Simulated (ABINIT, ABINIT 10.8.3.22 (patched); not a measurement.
**Completion of the band sum in GW: LiCl (Fm-3m)**

Can a closure trick stand in for empty bands in GW on LiCl (Fm-3m)?

Method: LDA and many-body steps on it, plane waves, in ABINIT 10.8.3.22 (patched build).

The database entry behind the starting cell differs from later determinations by our own check (0.1 to 0.3 % short, probably kX units), so it need not match the best structure at ambient conditions.

## 1. Set-up

Symmetry: Fm-3m, No. 225, cubic system. The conventional cell has a = 5.130 Å, b = 5.130 Å, c = 5.130 Å, α = 90.00°, β = 90.00°, γ = 90.00°. Nearest to Li lie 6 Cl at 2.56 Å. Nearest to Cl lie 6 Li at 2.56 Å. Farther neighbours and most contacts between anions are not listed.

The cell and positions come from the Crystallography Open Database and are kept as given unless a step says otherwise.

## 2. Empty states on the mesh, 4×4×4 mesh, 83 bands

This step: ABINIT 10.8.3.22 (patched build); DFT, LDA, plane waves, norm-conserving pseudopotentials.

The sums over transitions need many empty states on a uniform mesh; this step solves for them.

run.abi reads:

```
acell 3*1.0 Angstrom
rprim 
  0.000000000000 2.564770000000 2.564770000000
  2.564770000000 0.000000000000 2.564770000000
  2.564770000000 2.564770000000 -0.000000000000
ntypat 2
znucl 3 17
natom 2
typat 1 2
xred 
  0.000000000000 0.000000000000 0.000000000000
  0.500000000000 0.500000000000 0.500000000000
pp_dirpath "pseudos"
pseudos "Li.upf, Cl.upf"
ecut 33
ngkpt 4 4 4
nshiftk 1
shiftk 0 0 0
kptopt 1
chksymbreak 0
iscf -2
irdden 1
istwfk *1
nband 83
nbdbuf 6
tolwfr 1e-09
nstep 60
prtvol 0
indata_prefix "in"
outdata_prefix "out"
tmpdata_prefix "tmp"
```

On the command line:

```
abinit run.abi > log
```

Numbers of over 12 decimals in the logs are rounded to 6 here.

The program printed:

```text
.Version 10.8.3.22 of ABINIT. v10.8.2 released Aug 2026.

 Symmetries : space group Fm -3 m (#225); Bravais cF (face-center cubic)
[... echo of the input left out ...]
== DATASET  1 ==================================================================
-   mpi_nproc: 1, omp_nthreads: -1 (-1 if OMP is not activated)

--- !DatasetInfo
iteration_state: {dtset: 1, }
dimensions: {natom: 2, nkpt: 8, mband: 83, nsppol: 1, nspinor: 1, nspden: 1, mpw: 2085, }
cutoff_energies: {ecut:  33.0, pawecutdg:  -1.0, }
[...]
2.90173    2.93903    2.93903    2.93903    3.36129    3.36129    3.38296    3.43417
   3.43417    3.43417    3.46727    3.46727    3.46727    3.65820    3.73999    3.74044
   3.74150    3.78209    3.78364
 prteigrs : prtvol=0 or 1, do not print more k-points.

== END DATASET(S) ==============================================================
================================================================================

 -outvars: echo values of variables after computation  --------
            nband          83
             nkpt           8
          spgroup         225
 [... the other variables as echoed above ...]

 Calculation completed.
```

Wall time 21 s (1 MPI rank of Arm Neoverse V2, shared host); peak memory 0.08 GiB.

This step gave:

```yaml
gap: 5.989 eV
k_of_the_valence_top: 0, 0, 0
k_of_the_conduction_bottom: 0, 0, 0
least_direct_gap: 5.989 eV
k_points_computed: 8
lowest_point_of_the_top_converged_band_above_the_valence_top: 88.9358 eV
```

On this mesh the gap is 5.989 eV.

The density comes from a self-consistent run that is not shown.

## 3. Screening, 4×4×4 mesh, 77 bands, screening to 152.4 eV

The RPA dielectric matrix is built and inverted for each q.

This step: RPA screening on LDA, plane waves, norm-conserving pseudopotentials.

run.abi, as its differences from that of step 2:

```diff
@@ -20,10 +20,11 @@
 chksymbreak 0
-iscf -2
-irdden 1
 istwfk *1
-nband 83
-nbdbuf 6
-tolwfr 1e-09
-nstep 60
-prtvol 0
+occopt 1
+irdwfk 1
+optdriver 3
+nband 77
+ecuteps 5.6
+inclvkb 2
+awtr 1
+symchi 1
 indata_prefix "in"
```

On the command line:

```
abinit run.abi > log
```

The program printed:

```text
.Version 10.8.3.22 of ABINIT. v10.8.2 released Aug 2026.

 Symmetries : space group Fm -3 m (#225); Bravais cF (face-center cubic)
[... echo of the input left out ...]
== DATASET  1 ==================================================================
-   mpi_nproc: 1, omp_nthreads: -1 (-1 if OMP is not activated)

--- !DatasetInfo
iteration_state: {dtset: 1, }
dimensions: {natom: 2, nkpt: 8, mband: 77, nsppol: 1, nspinor: 1, nspden: 1, mpw: 2085, }
cutoff_energies: {ecut:  33.0, pawecutdg:  -1.0, }
electrons: {nelect:   1.00000000E+01, charge:   0.00000000E+00, occopt:   1.00000000E+00, tsmear:   1.00000000E-02, }

 SCREENING: Calculation of the susceptibility and dielectric matrices

 Based on a program developped by R.W. Godby, V. Olevano, G. Onida, and L. Reining.
 Incorporated in ABINIT by V. Olevano, G.-M. Rignanese, and M. Torrent.
.Using double precision arithmetic ; gwpc =  8

[... cell and pseudopotentials left out ...]
--------------------------------------------------------------------------------

 ==== K-mesh for the wavefunctions ====
 Number of points in the irreducible wedge :     8
[... list of points left out ...]
 Together with 48 symmetry operations and time-reversal symmetry
 yields    64 points in the full Brillouin Zone.

 ==== Q-mesh for the screening function ====
 Number of points in the irreducible wedge :     8
[... list of points left out ...]
 Together with 48 symmetry operations and time-reversal symmetry
 yields    64 points in the full Brillouin Zone.

 setmesh: FFT mesh size selected  =    25x   25x   25
          total number of points  =        15625

 vcoul_init : cutoff-mode = AUXILIARY_FUNCTION
 q-points for optical limit:   1
     1)      0.000010    0.000020    0.000030

- screening: taking advantage of time-reversal symmetry
- Maximum band index for partially occupied states nbvw = 5
- Remaining bands to be divided among processors   nbcw = 72
- Number of bands treated by each node ~72

 Number of electrons calculated from density =   10.0000; Expected =   10.0000
 average of density, n =  0.043917
 r_s =    1.7583
 omega_plasma =   20.2148 [eV]

 calculating chi0 at frequencies [eV] :
  1    0.000000E+00    0.000000E+00
  2    0.000000E+00    2.021481E+01

--------------------------------------------------------------------------------
  q-point number  1        q = ( 0.000000, 0.000000, 0.000000) [r.l.u.]
--------------------------------------------------------------------------------
[... chi0 elements left out ...]
 For q-point:  0.000010 0.000020 0.000030
  dielectric constant =   2.9966
  dielectric constant without local fields =   3.5117

  Average fulfillment of the sum rule on Im[epsilon] for q-point    1 :     75.04  [%]
[... wings left out ...]
  q-point number  2        q = ( 0.250000, 0.000000, 0.000000) [r.l.u.]
--------------------------------------------------------------------------------
[... chi0 elements left out ...]
  Average fulfillment of the sum rule on Im[epsilon] for q-point    2 :     82.80  [%]

 [... 6 further q-points ...]
```

Elapsed: 13 s, on 1 MPI rank; peak memory 0.23 GiB.

Numbers from this step:

```
ε∞ with local fields, on this mesh, along the program's q direction : 2.997
the same without local fields                                       : 3.512
plasma frequency                                                    : 20.21 eV
plane waves in the screening matrix                                 : 137
```

Local fields lower ε∞ by 15 %. On a Γ-centred mesh this coarse the value itself is usually too large, while a short band sum pulls it down.

## 4. 77 bands

The self-energy is evaluated for the states that the input lists, and the levels follow from it, in one-shot runs by the linearised quasiparticle equation.

This step: G0W0 on LDA, plane waves, norm-conserving pseudopotentials.

run.abi, as its differences from that of step 3:

```diff
@@ -23,8 +23,15 @@
 irdwfk 1
-optdriver 3
+optdriver 4
 nband 77
+gwcalctyp 0
+ecutsigx 33
+symsigma 1
+nkptgw 1
+kptgw 
+  0.0000000000 0.0000000000 0.0000000000
+bdgw 
+  3 9
 ecuteps 5.6
-inclvkb 2
-awtr 1
-symchi 1
+irdscr 1
+ppmodel 1
 indata_prefix "in"
```

On the command line:

```
abinit run.abi > log
```

The program printed:

```text
.Version 10.8.3.22 of ABINIT. v10.8.2 released Aug 2026.

 Symmetries : space group Fm -3 m (#225); Bravais cF (face-center cubic)
[... echo of the input left out ...]
== DATASET  1 ==================================================================
-   mpi_nproc: 1, omp_nthreads: -1 (-1 if OMP is not activated)

--- !DatasetInfo
iteration_state: {dtset: 1, }
dimensions: {natom: 2, nkpt: 8, mband: 77, nsppol: 1, nspinor: 1, nspden: 1, mpw: 2085, }
cutoff_energies: {ecut:  33.0, pawecutdg:  -1.0, }
electrons: {nelect:   1.00000000E+01, charge:   0.00000000E+00, occopt:   1.00000000E+00, tsmear:   1.00000000E-02, }

 SIGMA: Calculation of the GW corrections

 Based on a program developped by R.W. Godby, V. Olevano, G. Onida, and L. Reining.
 Incorporated in ABINIT by V. Olevano, G.-M. Rignanese, and M. Torrent.
.Using double precision arithmetic ; gwpc =  8

[... cell and pseudopotentials left out ...]
--------------------------------------------------------------------------------

 ==== K-mesh for the wavefunctions ====
 Number of points in the irreducible wedge :     8
[... list of points left out ...]
 Together with 48 symmetry operations and time-reversal symmetry
 yields    64 points in the full Brillouin Zone.

 ==== Q-mesh for screening function ====
 Number of points in the irreducible wedge :     8
[... list of points left out ...]
 Together with 48 symmetry operations and time-reversal symmetry
 yields    64 points in the full Brillouin Zone.

 vcoul_init : cutoff-mode = AUXILIARY_FUNCTION
 q-points for optical limit:   1
     1)      0.000010    0.000020    0.000030
 setmesh: FFT mesh size selected  =    36x   36x   36
          total number of points  =        46656

 Number of electrons calculated from density =   10.0000; Expected =   10.0000
 average of density, n =  0.043917
 r_s =    1.7583
 omega_plasma =   20.2148 [eV]

 === KS Band Gaps ===
  >>>> For spin  1
   Minimum direct gap =   5.9890 [eV], located at k-point      :   0.0000  0.0000  0.0000
   Fundamental gap    =   5.9890 [eV], Top of valence bands at :   0.0000  0.0000  0.0000
                                       Bottom of conduction at :   0.0000  0.0000  0.0000
 SIGMA fundamental parameters:
 PLASMON POLE MODEL  1
 number of plane-waves for SigmaX                 2085
 number of plane-waves for SigmaC and W            137
 number of plane-waves for wavefunctions          2085
 number of bands                                    77
 number of independent spin polarizations            1
 number of spinorial components                      1
 number of k-points in IBZ                           8
 number of q-points in IBZ                           8
 number of symmetry operations                      48
 number of k-points in BZ                           64
 number of q-points in BZ                           64
 number of frequencies for dSigma/dE                 9
 frequency step for dSigma/dE [eV]                0.25
 number of omega for Sigma on real axis              0
 max omega for Sigma on real axis  [eV]           0.00
 zcut for avoiding poles [eV]                     0.10

 EPSILON^-1 parameters (SCR file):
 dimension of the eps^-1 matrix on file            137
 dimension of the eps^-1 matrix used               137
 number of plane-waves for wavefunctions          2085
 number of bands                                    77
 number of q-points in IBZ                           8
 number of frequencies                               2
 number of real frequencies                          1
 number of imag frequencies                          1

 matrix elements of self-energy operator (all in [eV])

 Perturbative Calculation

--- !SelfEnergy_ee
iteration_state: {dtset: 1, }
kpoint     : [   0.000,    0.000,    0.000, ]
spin       : 1
KS_gap     :    5.989
QP_gap     :    8.896
Delta_QP_KS:    2.907
data: !SigmaeeData |
     Band     E0 <VxcDFT>   SigX SigC(E0)      Z dSigC/dE  Sig(E)    E-E0       E
        3   0.082 -14.528 -18.906   2.176   0.801  -0.249 -16.291  -1.763  -1.680
        4   0.082 -14.528 -18.906   2.176   0.801  -0.249 -16.291  -1.763  -1.680
        5   0.082 -14.528 -18.906   2.176   0.801  -0.249 -16.291  -1.763  -1.680
        6   6.071  -9.728  -4.830  -3.540   0.842  -0.187  -8.584   1.144   7.215
        7  11.664  -9.876  -4.327  -3.766   0.832  -0.202  -8.393   1.482  13.147
        8  11.664  -9.876  -4.327  -3.766   0.832  -0.202  -8.393   1.482  13.147
        9  11.664  -9.876  -4.327  -3.766   0.832  -0.202  -8.393   1.482  13.147

== END DATASET(S) ==============================================================
================================================================================

 -outvars: echo values of variables after computation  --------
           etotal      0.0000000000E+00
            nband          77
             nkpt           8
          spgroup         225
 [... the other variables as echoed above ...]

 Calculation completed.
```

The job ended after 4.8 s (1 MPI rank; peak memory 0.24 GiB).

This step gave:

```yaml
g0w0_gap_on_the_points_computed: 8.895 eV
starting_gap_on_the_mesh: 5.989 eV
k_of_the_valence_top: 0, 0, 0
k_of_the_conduction_bottom: 0, 0, 0
z_at_the_valence_top: 0.801
z_at_the_conduction_bottom: 0.842
least_direct_g0w0_gap_on_the_computed_points: 8.895 eV
```

The gap on the mesh goes from 5.99 eV to 8.89 eV, a correction of +2.91 eV.

## 5. Screening, 4×4×4 mesh, 13 bands, screening to 152.4 eV

This step: RPA screening on LDA, plane waves, norm-conserving pseudopotentials.

run.abi, as its differences from that of step 4:

```diff
@@ -23,15 +23,8 @@
 irdwfk 1
-optdriver 4
-nband 77
-gwcalctyp 0
-ecutsigx 33
-symsigma 1
-nkptgw 1
-kptgw 
-  0.0000000000 0.0000000000 0.0000000000
-bdgw 
-  3 9
+optdriver 3
+nband 13
 ecuteps 5.6
-irdscr 1
-ppmodel 1
+inclvkb 2
+awtr 1
+symchi 1
 indata_prefix "in"
```

On the command line:

```
abinit run.abi > log
```

The program printed:

```text
.Version 10.8.3.22 of ABINIT. v10.8.2 released Aug 2026.

 Symmetries : space group Fm -3 m (#225); Bravais cF (face-center cubic)
[... echo of the input left out ...]
== DATASET  1 ==================================================================
-   mpi_nproc: 1, omp_nthreads: -1 (-1 if OMP is not activated)

--- !DatasetInfo
iteration_state: {dtset: 1, }
dimensions: {natom: 2, nkpt: 8, mband: 13, nsppol: 1, nspinor: 1, nspden: 1, mpw: 2085, }
cutoff_energies: {ecut:  33.0, pawecutdg:  -1.0, }
electrons: {nelect:   1.00000000E+01, charge:   0.00000000E+00, occopt:   1.00000000E+00, tsmear:   1.00000000E-02, }

 SCREENING: Calculation of the susceptibility and dielectric matrices

 Based on a program developped by R.W. Godby, V. Olevano, G. Onida, and L. Reining.
 Incorporated in ABINIT by V. Olevano, G.-M. Rignanese, and M. Torrent.
.Using double precision arithmetic ; gwpc =  8

[... cell and pseudopotentials left out ...]
--------------------------------------------------------------------------------

 ==== K-mesh for the wavefunctions ====
 Number of points in the irreducible wedge :     8
[... list of points left out ...]
 Together with 48 symmetry operations and time-reversal symmetry
 yields    64 points in the full Brillouin Zone.

 ==== Q-mesh for the screening function ====
 Number of points in the irreducible wedge :     8
[... list of points left out ...]
 Together with 48 symmetry operations and time-reversal symmetry
 yields    64 points in the full Brillouin Zone.

 setmesh: FFT mesh size selected  =    25x   25x   25
          total number of points  =        15625

 vcoul_init : cutoff-mode = AUXILIARY_FUNCTION
 q-points for optical limit:   1
     1)      0.000010    0.000020    0.000030

- screening: taking advantage of time-reversal symmetry
- Maximum band index for partially occupied states nbvw = 5
- Remaining bands to be divided among processors   nbcw = 8
- Number of bands treated by each node ~8

 Number of electrons calculated from density =   10.0000; Expected =   10.0000
 average of density, n =  0.043917
 r_s =    1.7583
 omega_plasma =   20.2148 [eV]

 calculating chi0 at frequencies [eV] :
  1    0.000000E+00    0.000000E+00
  2    0.000000E+00    2.021481E+01

--------------------------------------------------------------------------------
  q-point number  1        q = ( 0.000000, 0.000000, 0.000000) [r.l.u.]
--------------------------------------------------------------------------------
[... chi0 elements left out ...]
 For q-point:  0.000010 0.000020 0.000030
  dielectric constant =   2.9654
  dielectric constant without local fields =   3.4778

  Average fulfillment of the sum rule on Im[epsilon] for q-point    1 :     19.63  [%]
[... wings left out ...]
  q-point number  2        q = ( 0.250000, 0.000000, 0.000000) [r.l.u.]
--------------------------------------------------------------------------------
[... chi0 elements left out ...]
  Average fulfillment of the sum rule on Im[epsilon] for q-point    2 :     53.73  [%]

 [... 6 further q-points ...]
```

Run time: 2.5 s. Hardware: 1 MPI rank; peak memory 0.1 GiB.

This step gave:

```
ε∞ with local fields, on this mesh, along the program's q direction : 2.965
the same without local fields                                       : 3.478
plasma frequency                                                    : 20.21 eV
plane waves in the screening matrix                                 : 137
```

## 6. 13 bands

This step: G0W0 on LDA, plane waves, norm-conserving pseudopotentials.

run.abi, as its differences from that of step 5:

```diff
@@ -23,8 +23,15 @@
 irdwfk 1
-optdriver 3
+optdriver 4
 nband 13
+gwcalctyp 0
+ecutsigx 33
+symsigma 1
+nkptgw 1
+kptgw 
+  0.0000000000 0.0000000000 0.0000000000
+bdgw 
+  3 9
 ecuteps 5.6
-inclvkb 2
-awtr 1
-symchi 1
+irdscr 1
+ppmodel 1
 indata_prefix "in"
```

On the command line:

```
abinit run.abi > log
```

The program printed:

```text
.Version 10.8.3.22 of ABINIT. v10.8.2 released Aug 2026.

 Symmetries : space group Fm -3 m (#225); Bravais cF (face-center cubic)
[... echo of the input left out ...]
== DATASET  1 ==================================================================
-   mpi_nproc: 1, omp_nthreads: -1 (-1 if OMP is not activated)

--- !DatasetInfo
iteration_state: {dtset: 1, }
dimensions: {natom: 2, nkpt: 8, mband: 13, nsppol: 1, nspinor: 1, nspden: 1, mpw: 2085, }
cutoff_energies: {ecut:  33.0, pawecutdg:  -1.0, }
electrons: {nelect:   1.00000000E+01, charge:   0.00000000E+00, occopt:   1.00000000E+00, tsmear:   1.00000000E-02, }

 SIGMA: Calculation of the GW corrections

 Based on a program developped by R.W. Godby, V. Olevano, G. Onida, and L. Reining.
 Incorporated in ABINIT by V. Olevano, G.-M. Rignanese, and M. Torrent.
.Using double precision arithmetic ; gwpc =  8

[... cell and pseudopotentials left out ...]
--------------------------------------------------------------------------------

 ==== K-mesh for the wavefunctions ====
 Number of points in the irreducible wedge :     8
[... list of points left out ...]
 Together with 48 symmetry operations and time-reversal symmetry
 yields    64 points in the full Brillouin Zone.

 ==== Q-mesh for screening function ====
 Number of points in the irreducible wedge :     8
[... list of points left out ...]
 Together with 48 symmetry operations and time-reversal symmetry
 yields    64 points in the full Brillouin Zone.

 vcoul_init : cutoff-mode = AUXILIARY_FUNCTION
 q-points for optical limit:   1
     1)      0.000010    0.000020    0.000030
 setmesh: FFT mesh size selected  =    36x   36x   36
          total number of points  =        46656

 Number of electrons calculated from density =   10.0000; Expected =   10.0000
[...]
number of q-points in BZ                           64
 number of frequencies for dSigma/dE                 9
 frequency step for dSigma/dE [eV]                0.25
 number of omega for Sigma on real axis              0
 max omega for Sigma on real axis  [eV]           0.00
 zcut for avoiding poles [eV]                     0.10

 EPSILON^-1 parameters (SCR file):
 dimension of the eps^-1 matrix on file            137
 dimension of the eps^-1 matrix used               137
 number of plane-waves for wavefunctions          2085
 number of bands                                    13
 number of q-points in IBZ                           8
 number of frequencies                               2
 number of real frequencies                          1
 number of imag frequencies                          1

 matrix elements of self-energy operator (all in [eV])

 Perturbative Calculation

--- !SelfEnergy_ee
iteration_state: {dtset: 1, }
kpoint     : [   0.000,    0.000,    0.000, ]
spin       : 1
KS_gap     :    5.989
QP_gap     :    8.866
Delta_QP_KS:    2.877
data: !SigmaeeData |
     Band     E0 <VxcDFT>   SigX SigC(E0)      Z dSigC/dE  Sig(E)    E-E0       E
        3   0.082 -14.528 -18.906   3.162   0.810  -0.234 -15.513  -0.985  -0.903
        4   0.082 -14.528 -18.906   3.162   0.810  -0.234 -15.513  -0.985  -0.903
        5   0.082 -14.528 -18.906   3.162   0.810  -0.234 -15.513  -0.985  -0.903
        6   6.071  -9.728  -4.830  -2.686   0.855  -0.169  -7.836   1.892   7.963
        7  11.664  -9.876  -4.327  -2.271   0.862  -0.161  -7.051   2.824  14.489
        8  11.664  -9.876  -4.327  -2.271   0.862  -0.161  -7.051   2.824  14.489
        9  11.664  -9.876  -4.327  -2.271   0.862  -0.161  -7.051   2.824  14.489

== END DATASET(S) ==============================================================
================================================================================

 -outvars: echo values of variables after computation  --------
           etotal      0.0000000000E+00
            nband          13
             nkpt           8
          spgroup         225
 [... the other variables as echoed above ...]

 Calculation completed.
```

Elapsed: 1.9 s, on 1 MPI rank; peak memory 0.13 GiB.

Numbers from this step:

- G0W0 gap on the points computed: 8.866 eV
- starting gap on the mesh: 5.989 eV
- k of the valence top: 0, 0, 0
- k of the conduction bottom: 0, 0, 0
- Z at the valence top: 0.81
- Z at the conduction bottom: 0.855
- least direct G0W0 gap on the computed points: 8.866 eV

Against G0W0 in ABINIT (4×4×4 mesh, 77 bands, screening to 152.4 eV, Godby-Needs plasmon pole), the gap moves by −0.029 eV.

[end of part 1 of 2]

[Paths, hosts, dates, memory and timing lines, banners, echoed tables and standing remarks are left out of the program output.]

[Logs are printed without paths, hosts, clocks, repeated set-up lines and the standing remarks that a program may print on its own settings, such as how far it seeks lower states.]

[Runs of the session that timed out or met a known fault of the program may be left out.]

[Hosts, paths, dates, database ids (printed as entryN), source tags and the programs' standing remarks are cut or masked in the printed files.]

[G0W0 gaps are taken among the corrected bands and points alone; a level outside them can change the order at an edge.]

[Where the unnamed code stands beside ABINIT at settings called matched, ABINIT's density can come from a denser mesh and the files from another edition; pairs whose starting gaps differed by over 0.03 eV were left out, so agreement reads better than it is.]
